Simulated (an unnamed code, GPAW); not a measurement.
# Optical response of a layer of BiP (model structure), part 2 of 2

Wanted: the polarisability per area and the absorbance of a BiP (model structure) sheet. The structure is a model built here, which may or may not match a known phase. The cell is first relaxed with the unnamed code.

GPAW 26.7.0; DFT, revPBE, plane-wave PAW (GPAW data sets), scalar-relativistic, RPA, optical limit.

So far: Starting point; Relaxation.

**3. Ground state**

The self-consistent density comes first; it also tells whether there is a gap, which decides the occupations and the need for a Drude term.

This step: DFT, revPBE, plane-wave PAW (GPAW data sets), scalar-relativistic, ground state (GPAW 26.7.0).

The cell differs from the one that the last finished run ended in (c 26.508 → 17.214 Å).

Contents of gs.py:

```python
from ase import Atoms
from ase.dft.bandgap import bandgap
from gpaw import GPAW, PW, FermiDirac

atoms = Atoms(['Bi', 'P'],
              cell=[[3.920566286267, -0.000000002757, 0.000000000000],
                    [1.960283145521, 3.395309999750, 0.000000000000],
                    [0.000000000000, 0.000000000000, 17.213631210000]],
              scaled_positions=[[0.666666666667, 0.666666666667, 0.542658543200],
                                [0.000000000000, 0.000000000000, 0.457341456800]],
              pbc=[True, True, False])
atoms.calc = GPAW(mode=PW(450), xc='revPBE', kpts={'size': (7, 7, 1), 'gamma': True},
                  occupations=FermiDirac(0.05), maxiter=150, txt='gs.txt')
print('energy (eV)', atoms.get_potential_energy())
print('Fermi level (eV)', atoms.calc.get_fermi_level())
print('valence electrons', atoms.calc.get_number_of_electrons())
print('gap (eV)', bandgap(atoms.calc, output=None)[0])
print('direct gap (eV)', bandgap(atoms.calc, direct=True, output=None)[0])
atoms.calc.write('gs.gpw')
```

The run is started by

```console
OMP_NUM_THREADS=1 python gs.py
```

Numbers of over 12 decimals in the logs are rounded to 6 here.

Log:

```text
__  _  _
 | _ |_)|_||  |
 |__||  | ||/\| - 26.7.0

Versions:
  Python: 3.12.14
  ASE:    3.29.0
  Numpy:  2.5.5
  Scipy:  1.18.1
  Libxc:  7.0.0

Input parameters:
  mode=PW(ecut=450.000000),
  kpts=MonkhorstPack(size=(7, 7, 1), gamma=True),
  maxiter=150,
  occupations=Occupations(name='fermi-dirac', width=0.05, fixmagmom=False),
  xc=XC(name='revPBE')

Diagonalizing LCAO Hamiltonian
Converting LCAO to pw mode

                  Bi

       P

Atoms  # Å, Bohr magnetons
|   | symbol |        x |        y |        z |    initial magnetic moments |
| 0 |     Bi | 3.920566 | 2.263540 | 9.341124 | ( 0.0000,  0.0000,  0.0000) |
| 1 |      P | 0.000000 | 0.000000 | 7.872507 | ( 0.0000,  0.0000,  0.0000) |

Unit cell  # Å
| periodic |        x |         y |         z |   lengths |    angles |
|      yes | 3.920566 | -0.000000 |  0.000000 |  3.920566 | 90.000000 |
|      yes | 1.960283 |  3.395310 |  0.000000 |  3.920566 | 90.000000 |
|       no | 0.000000 |  0.000000 | 17.213631 | 17.213631 | 60.000000 |

Number of symmetries: 6
Symmetry operations  # r_c * U_cc + t_c -> r_c
|   | kind |            matrix            |
| 0 |  E   |  1, 0, 0,  0, 1, 0,  0, 0, 1 |
| 1 |  σ   |  1,-1, 0,  0,-1, 0,  0, 0, 1 |
| 2 |  σ   |  0, 1, 0,  1, 0, 0,  0, 0, 1 |
| 3 |  C3  |  0,-1, 0,  1,-1, 0,  0, 0, 1 |
| 4 |  C3  | -1, 1, 0, -1, 0, 0,  0, 0, 1 |
| 5 |  σ   | -1, 0, 0, -1, 1, 0,  0, 0, 1 |

BZ-sampling:
  Number of BZ points: 49
  Number of IBZ points: 8

  Monkhorst-Pack size: [7, 7, 1]
  Monkhorst-Pack shift: [0, 0, 0]

K-points  # in reciprocal-cell coordinates
|   |                                coordinates |     weight |
| 0 | (  0.00000000,   0.00000000,   0.00000000) | 0.02040816 |
| 1 | (  0.14285714,   0.14285714,   0.00000000) | 0.12244898 |
| 2 | (  0.28571429,   0.14285714,   0.00000000) | 0.12244898 |
| 3 | (  0.28571429,   0.28571429,   0.00000000) | 0.12244898 |
| 4 | (  0.42857143,  -0.28571429,   0.00000000) | 0.12244898 |
| 5 | (  0.42857143,  -0.14285714,   0.00000000) | 0.12244898 |
| 6 | (  0.42857143,   0.28571429,   0.00000000) | 0.24489796 |
| 7 | (  0.42857143,   0.42857143,   0.00000000) | 0.12244898 |

Plane wave coefficients: 4978
Cutoff: 450.000000 eV

Spin-components: 1 (collinear spins)
Bands:           13
Projectors:      11
Spin-degeneracy: 2
Datatype:        complex128

Parallelization:
  kpt:    1
  domain: 1
  band:   1

Density:
  Valence electrons: 20.0
  Components: 1
  Grid points: [20 20 90]
  Charge: 0.0  # |e|

Potential:
  Grid points: [20 20 90]

species:
  Bi:
    name:    Bismuth
    id:
    Z:       83.0
    valence: 15
    core:    68
    charge:  0.0  # [|e|]
    compensation charges:
      type: gauss
      rc: 0.38  # [Å]
      lmax: 2
    cutoffs:
      filter: 2.23  # [Å]
      core: 2.33  # [Å]
    projectors
    | kind |    occ | energy [eV] | rcut [Å] |
    |   6s |  2.000 |     -14.319 |    1.286 |
    |   6p |  3.000 |      -4.519 |    1.275 |
    |   5d | 10.000 |     -27.088 |    1.349 |
    |    s |        |      12.892 |    1.286 |
    |    p |        |      22.692 |    1.275 |
    |    d |        |       0.123 |    1.349 |

    Using partial waves for Bi as LCAO basis

  P:
    name:    Phosphorus
    id:
    Z:       15.0
    valence: 5
    core:    10
    charge:  0.0  # [|e|]
    compensation charges:
      type: gauss
      rc: 0.30  # [Å]
      lmax: 2
    cutoffs:
      filter: 1.69  # [Å]
      core: 1.81  # [Å]
    projectors
    | kind |    occ | energy [eV] | rcut [Å] |
    |   3s |  2.000 |     -13.940 |    0.953 |
    |   3p |  3.000 |      -5.481 |    0.953 |
    |    s |        |      13.271 |    0.953 |
    |    p |        |      21.731 |    0.953 |
    |    d |        |       0.000 |    0.953 |

    Using partial waves for P as LCAO basis

Reference energy: -594165.261988  # eV

eigensolver:
  PPCG
  Converge bands: occupied
  niter=2

density mixing:
  MSR1-Mixer
  Pratt-step length: 0.05
  Maximum mixing coefficient: 0.75
  Old densities: 10
  SVD Regularization: 0.005
  Good broyden scale: 1.0
  Trust region scale: 1.0
  Backstep threshold: 4.0
  History deletion threshold: 6.0
  Fourier metric: weight=20.0, sigma=0.015

occupation numbers:
  Fermi-Dirac:
    width: 0.0500  # eV

poisson solver:
  ecut: 3600.000000  # eV

xc functional:
  name: revPBE with 2 nearest neighbor stencil

convergence criteria:
- Maximum [total energy] change in last 3 cyles: 0.0005 eV / valence electron
- Maximum integral of absolute [dens]ity change: 0.0001 electrons / valence electron
- Maximum integral of absolute [eigenst]ate change: 4e-08 eV^2 / valence electron
maximum number of iterations: 150

SCF iterations
|iter     |      energy | eigst |  dens |
|iter:   1||   -9.427578 | -0.30 |       |
|iter:   2||   -9.260413 | -1.76 | -1.13 |
|iter:   3||   -9.085148 | -2.32 | -1.23 |
|iter:   4||   -9.084781 | -2.67 | -1.54 |
|iter:   5||   -9.084543c| -3.09 | -1.92 |
|iter:   6||   -9.084821c| -3.85 | -2.55 |
|iter:   7||   -9.084914c| -4.47 | -3.19 |
|iter:   8||   -9.084924c| -5.19 | -3.69 |
|iter:   9||   -9.084928c| -5.73 | -4.14c|
|iter:  10||   -9.084929c| -6.57 | -4.58c|
|iter:  11||   -9.084929c| -7.42c| -5.04c|

Converged in 11 steps
Energy contributions relative to reference atoms: (reference = -594165.261988)

Energy contributions:
  Kinetic:          19.724024
  Coulomb:         -19.268596
  Zero:             -1.551326
  External:          0.000000
  Xc:               -7.989031
  Entropy:          -0.000000
  Spinorbit:         0.000000
  ----------------------------
  Free energy:      -9.084929
  Extrapolated:     -9.084929

dipole moment: (-13.357415, -7.711907, 0.144557)  # |e|*Ang

Fermi level: -1.911
Eigenvalues  # (at kpt = [0.000, 0.000, 0.000])
| band index |      eig [eV] | occ [0-2] |
|          0 |       -25.022 |     2.000 |
|        ... |               |           |
|          2 |       -24.944 |     2.000 |
|          3 |       -24.944 |     2.000 |
|          4 |       -24.941 |     2.000 |
|          5 |       -14.969 |     2.000 |
|          6 |        -9.425 |     2.000 |
|          7 |        -2.841 |     2.000 |
|          8 |        -2.675 |     2.000 |
|          9 |        -2.675 |     2.000 |
|         10 |        -1.201 |     0.000 |
|         11 |         0.889 |     0.000 |
|         12 |         0.889 |     0.000 |

Gap: 1.474 eV
Transition (v -> c):
  (s=0, k=0, n=9, [0.00, 0.00, 0.00]) -> (s=0, k=0, n=10, [0.00, 0.00, 0.00])
No difference between direct/indirect transitions
vacuum-level: 2.512  # V

--- standard output ---
energy (eV) -9.084929
Fermi level (eV) -1.910908
valence electrons 20.0
gap (eV) 1.474274
direct gap (eV) 1.474274
```

Read-outs, printed or worked out from the files:

```
energy                 : -9.085 eV
Fermi energy           : -1.911 eV
gap on the k-mesh      : 1.474 eV
direct gap on the mesh : 1.474 eV
electrons              : 20
```

There is a gap, 1.47 eV on this mesh (points off the mesh can give less), so no carriers' term is needed.

**4. Bands for the response**

The response needs many more empty bands than the density does.

This step: DFT, revPBE, plane-wave PAW (GPAW data sets), scalar-relativistic, bands at fixed density (GPAW 26.7.0).

Contents of nscf.py:

```python
from ase.dft.bandgap import bandgap
from gpaw import GPAW, FermiDirac

calc = GPAW('gs.gpw').fixed_density(kpts={'size': (24, 24, 1), 'gamma': True}, nbands=50, convergence={'bands': 44},
                                    occupations=FermiDirac(0.001), txt='nscf.txt')
print('gap (eV)', bandgap(calc, output=None)[0])
print('direct gap (eV)', bandgap(calc, direct=True, output=None)[0])
print('top band over the Fermi level (eV)', min(calc.get_eigenvalues(kpt=k)[43] for k in range(len(calc.get_ibz_k_points()))) - calc.get_fermi_level())
calc.write('full.gpw', mode='all')
```

The run is started by

```console
OMP_NUM_THREADS=1 python nscf.py
```

Log:

```text
Diagonalizing LCAO Hamiltonian
Converting LCAO to pw mode
convergence criteria:
- Maximum integral of absolute [eigenst]ate change: 4e-08 eV^2 / valence electron
maximum number of iterations: 150

SCF iterations
|iter     |      energy | eigst |  dens |
|iter:   1||             | +3.56 |       |
|iter:   2||             | +2.08 |       |
|iter:   3||             | +1.03 |       |
|iter:   4||             | -0.10 |       |
|iter:   5||             | -1.17 |       |
|iter:   6||             | -2.04 |       |
|iter:   7||             | -2.87 |       |
|iter:   8||             | -3.59 |       |
|iter:   9||             | -4.34 |       |
|iter:  10||             | -5.00 |       |
|iter:  11||             | -5.69 |       |
|iter:  12||             | -6.30 |       |
|iter:  13||             | -6.89 |       |
|iter:  14||             | -7.47c|       |
SCF steps: 14
  __  _  _
 | _ |_)|_||  |
 |__||  | ||/\| - 26.7.0

Versions:
  Python: 3.12.14
  ASE:    3.29.0
  Numpy:  2.5.5
  Scipy:  1.18.1
  Libxc:  7.0.0

Input parameters:
  mode=PW(ecut=450.000000),
  convergence={'bands': 44},
  gpts=array([20, 20, 90]),
  kpts=MonkhorstPack(size=(24, 24, 1), gamma=True),
  maxiter=150,
  nbands=50,
  occupations=Occupations(name='fermi-dirac', width=0.001, fixmagmom=False),
  parallel={},
  xc=XC(name='revPBE')

--- standard output ---
gap (eV) 1.474274
direct gap (eV) 1.474274
top band over the Fermi level (eV) 16.525691
```

**5. Dielectric function, RPA**

Transitions between filled and empty bands, summed over the zone, give the optical response, so mesh, band count and broadening shape it.

The induced potential is part of this response.

This step: DFT, revPBE, plane-wave PAW (GPAW data sets), scalar-relativistic, RPA, optical limit (GPAW 26.7.0).

Contents of df.py:

```python
from gpaw.response.df import DielectricFunction

df = DielectricFunction('full.gpw', frequencies={'type': 'nonlinear', 'domega0': 0.03, 'omega2': 8},
                        ecut=30,
                        eta=0.1,
                        nbands=44,
                        truncation='2D',
                        txt='df.txt')
for direction in ['x', 'z']:
    df.get_polarizability(xc='RPA', direction=direction, filename=f'df_{direction}.csv')
```

The run is started by

```console
OMP_NUM_THREADS=1 python df.py
```

Log:

```text
Using integrator: PointIntegrator
NonLinearFrequencyDescriptor(from 0.000 to 41.402 eV, 440 points)
Nonperiodic BCs:  [False False  True]
Using integrator: PointIntegrator
NonLinearFrequencyDescriptor(from 0.000 to 41.402 eV, 440 points)
Nonperiodic BCs:  [False False  True]

Calculating chi0 body with:
    Ground state adapter containing:
    Number of spins: 1
    Number of kpoints: 576
    Number of irreducible kpoints: 61
    Number of completely occupied states: 10
    Number of partially occupied states: 10

    Linear response parametrization:
    q_c: [0.0, 0.0, 0.0]
    Number of frequency points: 440
    Planewave cutoff: 30.0
    Number of bands: 44
    Number of planewaves: 81
    Broadening (eta): 0.1

Integrating chi0 body.

Symmetries of q_c:
    Direct symmetries (Uq -> q): 6
    Indirect symmetries (TUq -> q): 6
In total 12 allowed symmetries.

61 groups of equivalent kpoints. 89.409722% reduction.

Integral kind: spectral function

Calculating chi0 optical extensions with:
    Ground state adapter containing:
    Number of spins: 1
    Number of kpoints: 576
    Number of irreducible kpoints: 61
    Number of completely occupied states: 10
    Number of partially occupied states: 10

    Linear response parametrization:
    Number of frequency points: 440
    Planewave cutoff: 30.0
    Number of bands: 44
    Number of planewaves: 81
    Broadening (eta): 0.1
Integrating chi0 head and wings.

Symmetries of q_c:
    Direct symmetries (Uq -> q): 6
    Indirect symmetries (TUq -> q): 6
In total 12 allowed symmetries.

61 groups of equivalent kpoints. 89.409722% reduction.

Integral kind: spectral function wings
```

This step gave:

```
static polarisability along x : 4.830 Å
strongest absorbance peak     : 3.545 eV
peak absorbance               : 14.83 %
```

The absorbance of the free sheet, E ∥ x has structure finer than the step of the table below, so its rows give means over 0.5 eV, whole bins alone (the curve runs from 0 to 16.4 eV). Peaks (eV: height): 2.78: 13.1, 3.55: 14.8.

Values under the direct gap are tails of Lorentzian lines. Absorbance of the free sheet, E ∥ x against photon energy; means over each step:

```tsv
photon energy (eV)	absorbance of the free sheet, E ∥ x (%)
0.5	0.0257
1.0	0.163
1.5	1.64
2.0	4.81
2.5	10.1
3.0	11.2
3.5	13.3
4.0	11.4
4.5	10.9
5.0	10.6
5.5	7.74
6.0	4.22
6.5	3.83
7.0	3.51
7.5	3.84
8.0	3.45
8.5	3.01
9.0	2.74
9.5	3.45
10.0	3.07
10.5	2.67
11.0	2.33
11.5	2.15
12.0	1.89
12.5	1.66
13.0	1.60
13.5	1.54
14.0	1.68
14.5	1.67
15.0	1.84
15.5	1.79
16.0	2.22
```

The Im polarisability per area has structure finer than the step of the table below, so its rows give means over 0.5 eV, whole bins alone (the curve runs from 0 to 16.4 eV). Peaks (eV: height): E ∥ x 2.74: 8.67, 3.55: 7.75; E ∥ z 14.77: 0.535.

Values under the direct gap are tails of Lorentzian lines. The Im polarisability per area by photon energy; means over each step:

```tsv
photon energy (eV)	E ∥ x (Å)	E ∥ z (Å)
0.5	0.0733	3.3e-4
1.0	0.243	7.7e-4
1.5	1.68	0.00228
2.0	3.94	0.0101
2.5	7.05	0.0168
3.0	6.70	0.00889
3.5	6.92	0.0192
4.0	5.10	0.0216
4.5	4.32	0.0426
5.0	3.76	0.0802
5.5	2.42	0.109
6.0	1.16	0.0917
6.5	0.965	0.0540
7.0	0.816	0.0408
7.5	0.838	0.0492
8.0	0.703	0.0789
8.5	0.575	0.152
9.0	0.491	0.141
9.5	0.591	0.150
10.0	0.498	0.144
10.5	0.411	0.146
11.0	0.341	0.180
11.5	0.300	0.200
12.0	0.252	0.246
12.5	0.212	0.272
13.0	0.197	0.309
13.5	0.182	0.379
14.0	0.192	0.468
14.5	0.184	0.491
15.0	0.196	0.459
15.5	0.185	0.394
16.0	0.222	0.543
```

The Re polarisability per area by photon energy:

```tsv
photon energy (eV)	E ∥ x (Å)	E ∥ z (Å)
0.0	4.83	0.314
0.5	5.00	0.315
1.0	5.64	0.318
1.5	6.93	0.323
2.0	7.37	0.332
2.5	6.05	0.321
3.0	1.54	0.334
3.5	0.685	0.346
4.0	-1.28	0.354
4.5	-1.84	0.383
5.0	-2.29	0.370
5.5	-2.79	0.352
6.0	-2.01	0.301
6.5	-1.58	0.311
7.0	-1.18	0.348
7.5	-1.00	0.383
8.0	-1.03	0.425
8.5	-0.926	0.416
9.0	-0.735	0.415
9.5	-0.707	0.352
10.0	-0.718	0.388
10.5	-0.716	0.402
11.0	-0.633	0.445
11.5	-0.575	0.442
12.0	-0.548	0.466
12.5	-0.475	0.479
13.0	-0.439	0.489
13.5	-0.385	0.486
14.0	-0.354	0.438
14.5	-0.334	0.403
15.0	-0.305	0.301
15.5	-0.309	0.394
16.0	-0.219	0.594
```

**6. What came out**

```
static polarisability along x : 4.83 Å
strongest absorbance peak     : 3.55 eV
peak absorbance               : 14.8 %
```

In words: At this level (revPBE, RPA) the BiP sheet has a static in-plane polarisability of 4.83 Å and absorbs 6.0 % of green light at normal incidence. In the base run the highest peak of the absorbance is 14.8 % of normally incident light, at 3.55 eV (E ∥ x, up to 16 eV). On the mesh the gap is 1.47 eV and the least direct gap 1.47 eV. Excitons and phonon-assisted transitions are missing; revPBE gaps are as a rule too small, which pulls the onset down and the polarisability up, while the missing spin-orbit coupling works the other way with such heavy atoms. Spin-orbit coupling is left out although heavy atoms are present. The sum runs over mesh points, so small or evenly spaced maxima can still be ripples of the mesh. The curves end at 16 eV, about where the summed bands run out. GPAW gives the polarisability directly, with the Coulomb interaction cut off across the sheet.

[Machine, clock and banner lines and Python warnings are left out of the logs.]

[Logs are printed without paths, hosts, clocks, repeated set-up lines and the standing remarks that a program may print on its own settings, such as how far it seeks lower states.]

[Hosts, paths, dates, database ids (printed as entryN), source tags and the programs' standing remarks are cut or masked in the printed files.]
